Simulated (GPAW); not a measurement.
**Angle-resolved view of monolayer Bi2Te3**

Wanted: the bands by layer, the work function or ionisation potential, and valence spectra of monolayer Bi2Te3. Spin–orbit coupling is left out of the bands unless a step names it.

Program: GPAW 26.7.0. Level of theory: DFT, PBEsol, PAW datasets of GPAW, plane waves, scalar-relativistic. Results are calculated unless marked as measured.

## (1) The starting structure

Symmetry: R-3m, No. 166, trigonal system. The conventional cell has a = 4.386 Å, b = 4.386 Å, c = 30.497 Å, α = 90.00°, β = 90.00°, γ = 120.00°. Nearest to Bi lie 6 Te at 3.07 to 3.25 Å. Nearest to Te lie 3 Bi at 3.07 Å. Te has 6 Bi at 3.25 Å nearest. Farther neighbours and most contacts between anions are not listed.

As a file:

```xyz
5
Lattice="2.1930 1.2661 10.1657 -2.1930 1.2661 10.1657 0.0000 -2.5323 10.1657" Properties=species:S:1:pos:R:3 pbc="T T T"
Bi    0.0000    0.0000   18.2982
Bi    0.0000    0.0000   12.1988
Te    0.0000    0.0000   24.1079
Te    0.0000    0.0000    6.3891
Te    0.0000    0.0000    0.0000
```

## (2) The crystal that the slab is cut from

The crystal itself, as given and without relaxation, is the reference for what the surface changes.

run.py

```python
import json
import numpy as np
from ase import Atoms
from ase.parallel import paropen
from gpaw import GPAW, PW, FermiDirac, Mixer, MixerDif, setup_paths

setup_paths.insert(0, '.')
atoms = Atoms(['Bi', 'Bi', 'Te', 'Te', 'Te'],
              cell=[[2.193, 1.266129, 10.165667], [-2.193, 1.266129, 10.165667], [0.0, -2.532258, 10.165667]],
              scaled_positions=[[0.6, 0.6, 0.6], [0.4, 0.4, 0.4], [0.7905, 0.7905, 0.7905], [0.2095, 0.2095, 0.2095], [0.0, 0.0, 0.0]],
              pbc=(True, True, True))
params = dict(mode=PW(420),
              xc='PBEsol',
              kpts={'size': (8, 8, 8), 'gamma': True},
              occupations=FermiDirac(0.02),
              nbands=-12,
              maxiter=200,
              txt='gs.txt')
atoms.calc = calc = GPAW(**params)
atoms.get_potential_energy()
ef = calc.get_fermi_level()
nk, ns = len(calc.get_ibz_k_points()), calc.get_number_of_spins()
out = dict(free=atoms.get_potential_energy(force_consistent=True), ef=ef, nel=calc.get_number_of_electrons(), cell=atoms.cell[:], frac=atoms.get_scaled_positions(wrap=False),
           eig=[[calc.get_eigenvalues(k, s) for k in range(nk)] for s in range(ns)], forces=atoms.get_forces(apply_constraint=False))
out['site_potential'] = calc.get_atomic_electrostatic_potentials()
dense = calc.fixed_density(kpts={'size': (10, 10, 10), 'gamma': True}, txt='dos.txt')
out['eig_dense'] = [[dense.get_eigenvalues(k, s) for k in range(len(dense.get_ibz_k_points()))] for s in range(ns)]
dos = dense.dos(shift_fermi_level=False)
e = ef + np.arange(-30, 12, 0.05)
out['e'], out['dos'] = e - ef, dos.raw_dos(e, width=0.1)
with paropen('out.json', 'w') as f:
    json.dump(out, f, default=lambda a: a.tolist())
```

Run with:

```sh
gpaw-setup -f PBEsol Bi > setup.log
gpaw-setup -f PBEsol Te > setup.log
OMP_NUM_THREADS=1 mpirun -n 4 gpaw python run.py > run.log
```

The log of the run:

```text
__  _  _
 | _ |_)|_||  |
 |__||  | ||/\| - 26.7.0

units:  Angstrom and eV
cores:  4
OpenMP: True

Versions:

Paths:

Git-hashes:

OMP_NUM_THREADS: 1

Environment variables:
  GPAW_CPUPY:          False
  GPAW_DEBUG:          False
  GPAW_MPI_BACKEND:    cgpaw
  GPAW_MPI_OPTIONS:    None
  GPAW_NO_C_EXTENSION: False
  GPAW_NO_GPU_MPI:     False
  GPAW_TRACE:          False
  GPAW_USE_GPUS:       False

Input parameters:
  mode=PW(ecut=420.0),
  kpts=MonkhorstPack(size=(8, 8, 8), gamma=True),
  maxiter=200,
  nbands=-12,
  occupations=Occupations(name='fermi-dirac', width=0.02, fixmagmom=False),
  xc=XC(name='PBEsol')

Diagonalizing LCAO Hamiltonian
Converting LCAO to pw mode

       Te

       Bi

       Bi

       Te

       Te

Atoms  # Å, Bohr magnetons
|   | symbol |        x |         y |         z |    initial magnetic moments |
|---|--------|----------|-----------|-----------|-----------------------------|
| 0 |     Bi | 0.000000 |  0.000000 | 18.298201 | ( 0.0000,  0.0000,  0.0000) |
| 1 |     Bi | 0.000000 | -0.000000 | 12.198800 | ( 0.0000,  0.0000,  0.0000) |
| 2 |     Te | 0.000000 |  0.000000 | 24.107879 | ( 0.0000,  0.0000,  0.0000) |
| 3 |     Te | 0.000000 | -0.000000 |  6.389122 | ( 0.0000,  0.0000,  0.0000) |
| 4 |     Te | 0.000000 |  0.000000 |  0.000000 | ( 0.0000,  0.0000,  0.0000) |

Unit cell  # Å
| periodic |         x |         y |         z |   lengths |    angles |
|----------|-----------|-----------|-----------|-----------|-----------|
|      yes |  2.193000 |  1.266129 | 10.165667 | 10.476312 | 24.166109 |
|      yes | -2.193000 |  1.266129 | 10.165667 | 10.476312 | 24.166109 |
|      yes |  0.000000 | -2.532258 | 10.165667 | 10.476312 | 24.166111 |

Number of symmetries: 4
Symmetry operations  # r_c * U_cc + t_c -> r_c
|   | kind |            matrix            |
|---|------|------------------------------|
| 0 |  E   |  1, 0, 0,  0, 1, 0,  0, 0, 1 |
| 1 |  σ   |  0, 1, 0,  1, 0, 0,  0, 0, 1 |
| 2 |  C2  |  0,-1, 0, -1, 0, 0,  0, 0,-1 |
| 3 |  i   | -1, 0, 0,  0,-1, 0,  0, 0,-1 |

BZ-sampling:
  Number of BZ points: 512
  Number of IBZ points: 150

  Monkhorst-Pack size: [8, 8, 8]
  Monkhorst-Pack shift: [0.0625, 0.0625, 0.0625]

K-points  # in reciprocal-cell coordinates
|     |                                coordinates |     weight |
|-----|--------------------------------------------|------------|
|   0 | (  0.00000000,   0.00000000,   0.00000000) | 0.00195312 |
|   1 | (  0.00000000,   0.00000000,   0.12500000) | 0.00390625 |
|   2 | (  0.00000000,   0.00000000,   0.25000000) | 0.00390625 |
|   3 | (  0.00000000,   0.00000000,   0.37500000) | 0.00390625 |
|   4 | (  0.00000000,   0.00000000,   0.50000000) | 0.00195312 |
|   5 | (  0.12500000,  -0.12500000,   0.00000000) | 0.00390625 |
|   6 | (  0.12500000,  -0.12500000,   0.12500000) | 0.00781250 |
|   7 | (  0.12500000,  -0.12500000,   0.25000000) | 0.00781250 |
|   8 | (  0.12500000,  -0.12500000,   0.37500000) | 0.00781250 |
|   9 | (  0.12500000,  -0.12500000,   0.50000000) | 0.00390625 |
| ... |                                            |            |
| 149 | (  0.50000000,   0.50000000,   0.50000000) | 0.00195312 |

Plane wave coefficients: 3352
Cutoff: 420.0 eV

Spin-components: 1 (collinear spins)
Bands:           36
Projectors:      27
Spin-degeneracy: 2
Datatype:        complex128

  Storage: CPU
  Wave functions: 289_008_000 bytes (72_252_000 per core)
  Projectors: 200_700_000 bytes (50_175_000 per core)

Parallelization:
  kpt:    4
  domain: 1
  band:   1

Density:
  Valence electrons: 48.0
  Components: 1
  Grid points: [50 50 50]
  Charge: 0.0  # |e|

Potential:
  Grid points: [50 50 50]

species:
  Bi:
    name:    Bismuth
    Z:       83.0
    valence: 15
    core:    68
    charge:  0.0  # [|e|]
    compensation charges:
      type: gauss
      rc: 0.38  # [Å]
      lmax: 2
    cutoffs:
      filter: 2.23  # [Å]
      core: 2.33  # [Å]
    projectors
    | kind |    occ | energy [eV] | rcut [Å] |
    |------|--------|-------------|----------|
    |   6s |  2.000 |     -14.443 |    1.286 |
    |   6p |  3.000 |      -4.606 |    1.275 |
    |   5d | 10.000 |     -27.097 |    1.349 |
    |    s |        |      12.769 |    1.286 |
    |    p |        |      22.605 |    1.275 |
    |    d |        |       0.114 |    1.349 |

    Using partial waves for Bi as LCAO basis

  Te:
    name:    Tellurium
    Z:       52.0
    valence: 6
    core:    46
    charge:  0.0  # [|e|]
    compensation charges:
      type: gauss
      rc: 0.36  # [Å]
      lmax: 2
    cutoffs:
      filter: 2.09  # [Å]
      core: 3.17  # [Å]
    projectors
    | kind |    occ | energy [eV] | rcut [Å] |
    |------|--------|-------------|----------|
    |   5s |  2.000 |     -15.132 |    1.180 |
    |   5p |  4.000 |      -5.970 |    1.196 |
    |    s |        |      12.080 |    1.180 |
    |    p |        |      21.241 |    1.196 |
    |    d |        |       0.000 |    1.238 |

    Using partial waves for Te as LCAO basis

Reference energy: -1723523.518190  # eV

eigensolver:
  PPCG
  Converge bands: occupied
  niter=2

density mixing:
  MSR1-Mixer
  Pratt-step length: 0.05
  Maximum mixing coefficient: 0.75
  Old densities: 10
  SVD Regularization: 0.005
  Good broyden scale: 1.0
  Trust region scale: 1.0
  Backstep threshold: 4.0
  History deletion threshold: 6.0
  Fourier metric: weight=20.0, sigma=0.015

occupation numbers:
  Fermi-Dirac:
    width: 0.0200  # eV

poisson solver:
  ecut: 3360.0  # eV

xc functional:
  name: PBEsol with 2 nearest neighbor stencil

Initialization done in: 5.613 s

convergence criteria:
- Maximum [total energy] change in last 3 cyles: 0.0005 eV / valence electron
- Maximum integral of absolute [dens]ity change: 0.0001 electrons / valence electron
- Maximum integral of absolute [eigenst]ate change: 4e-08 eV^2 / valence electron
maximum number of iterations: 200

SCF iterations
|iter     |     time |      energy | eigst |  dens |
|---------|----------|-------------|-------|-------|
|iter:   1|       0s |  -22.166719 | -0.14 |       |
|iter:   2|       9s |  -22.146124 | -2.17 | -1.35 |
|iter:   3|      18s |  -22.109570 | -2.66 | -1.41 |
|iter:   4|      26s |  -21.988441 | -3.16 | -1.60 |
|iter:   5|      35s |  -21.982765 | -3.87 | -1.97 |
|iter:   6|      43s |  -21.982627c| -4.46 | -2.44 |
|iter:   7|      52s |  -21.982699c| -5.53 | -3.33 |
|iter:   8|      60s |  -21.982722c| -6.01 | -3.83 |
|iter:   9|      69s |  -21.982723c| -7.11 | -4.53c|
|iter:  10|      73s |  -21.982723c| -7.73c| -4.90c|

Converged in 10 steps
SCF loop duration: 79.752 s (7.975 s/step)
Energy contributions relative to reference atoms: (reference = -1723523.518190)

Energy contributions:
  Kinetic:          50.138130
  Coulomb:         -48.995842
  Zero:             -2.517657
  External:          0.000000
  Xc:              -20.607351
  Entropy:          -0.000006
  Spinorbit:         0.000000
  ----------------------------
  Free energy:     -21.982725
  Extrapolated:    -21.982723

dipole moment: (0.000000, -0.000000, -130.412917)  # |e|*Ang

Fermi level: 5.948
Eigenvalues  # (at kpt = [0.000, 0.000, 0.000])
| band index |      eig [eV] | occ [0-2] |
|------------|---------------|-----------|
|          0 |       -17.482 |     2.000 |
|        ... |               |           |
|         16 |         3.740 |     2.000 |
|         17 |         4.089 |     2.000 |
|         18 |         4.089 |     2.000 |
|         19 |         4.117 |     2.000 |
|         20 |         4.117 |     2.000 |
|         21 |         4.961 |     2.000 |
|         22 |         4.961 |     2.000 |
|         23 |         5.845 |     1.988 |
|         24 |         6.050 |     0.012 |
|         25 |         6.457 |     0.000 |
|         26 |         6.457 |     0.000 |
|         27 |         7.756 |     0.000 |
|         28 |         7.919 |     0.000 |
|         29 |         7.919 |     0.000 |
|         30 |        10.592 |     0.000 |
|         31 |        11.105 |     0.000 |
|        ... |               |           |
|         35 |        12.123 |     0.000 |

Gap: 0.206 eV
Transition (v -> c):
  (s=0, k=0, n=23, [0.00, 0.00, 0.00]) -> (s=0, k=0, n=24, [0.00, 0.00, 0.00])
No difference between direct/indirect transitions

Forces  # eV/Ang
|       x |        y |        z |
|---------|----------|----------|
| 0.00000 |  0.00002 | -0.04545 |  # Bi   0
| 0.00000 | -0.00002 |  0.04545 |  # Bi   1
| 0.00000 | -0.00008 | -0.12451 |  # Te   2
| 0.00000 |  0.00008 |  0.12451 |  # Te   3
| 0.00000 |  0.00000 |  0.00000 |  # Te   4

Force computation time: 0.193  # s

timing:  # [seconds]
  Total:  177.899  # ━━━━━━━━━━━━━━━━━━━━━━━━━━━━━━━━━━━━━━━━━━━━━━━━━━━━━━━━
  Init:     5.405  # ━╸
  SCF:     79.751  # ━━━━━━━━━━━━━━━━━━━━━━━━━
  Forces:   0.193  #

Max RSS: 690.715  # MiB
```

Wall time 3 min (4 MPI ranks of AMD EPYC 9R45, shared host).

Numbers from this step:

```yaml
free_energy: -21.98 eV
fermi_energy: 5.948 eV
gap_from_the_dos_mesh: 0.2058 eV
```

The DOS has structure finer than the step of the table below, so its rows give means over 1 eV, whole bins alone (the curve runs from -24 to 5.2 eV). Peaks (eV: height): -23.3: 108.

DOS against E, zero at the valence-band maximum; means over each step:

E (eV), DOS (states/eV/cell) and a bar:
```
      -23         20 ##############################
      -22          0 
      -21          0 
      -20          0 
      -19          0 
      -18          0 
      -17          0 
      -16          0 
      -15          0 
      -14          0 
      -13          1 #
      -12          2 ###
      -11          3 #####
      -10          2 ####
       -9          1 ##
       -8          0 
       -7          0 
       -6          0 
       -5          1 ##
       -4          4 #####
       -3          5 #######
       -2          4 ######
       -1          4 ######
        0          0 #
        1          3 #####
        2          3 #####
        3          4 #####
        4          3 #####
```

(Continued in part 2 of 4.)

[Logs are printed without paths, hosts, clocks, repeated set-up lines and the standing remarks that a program may print on its own settings, such as how far it seeks lower states.]

[Hosts, paths, dates, database ids (printed as entryN), source tags and the programs' standing remarks are cut or masked in the printed files.]

[Maps of the electrostatic potential energy from the unnamed code leave out the sawtooth potential of an applied field or a dipole correction, so their vacuum need not be flat; work functions include it.]
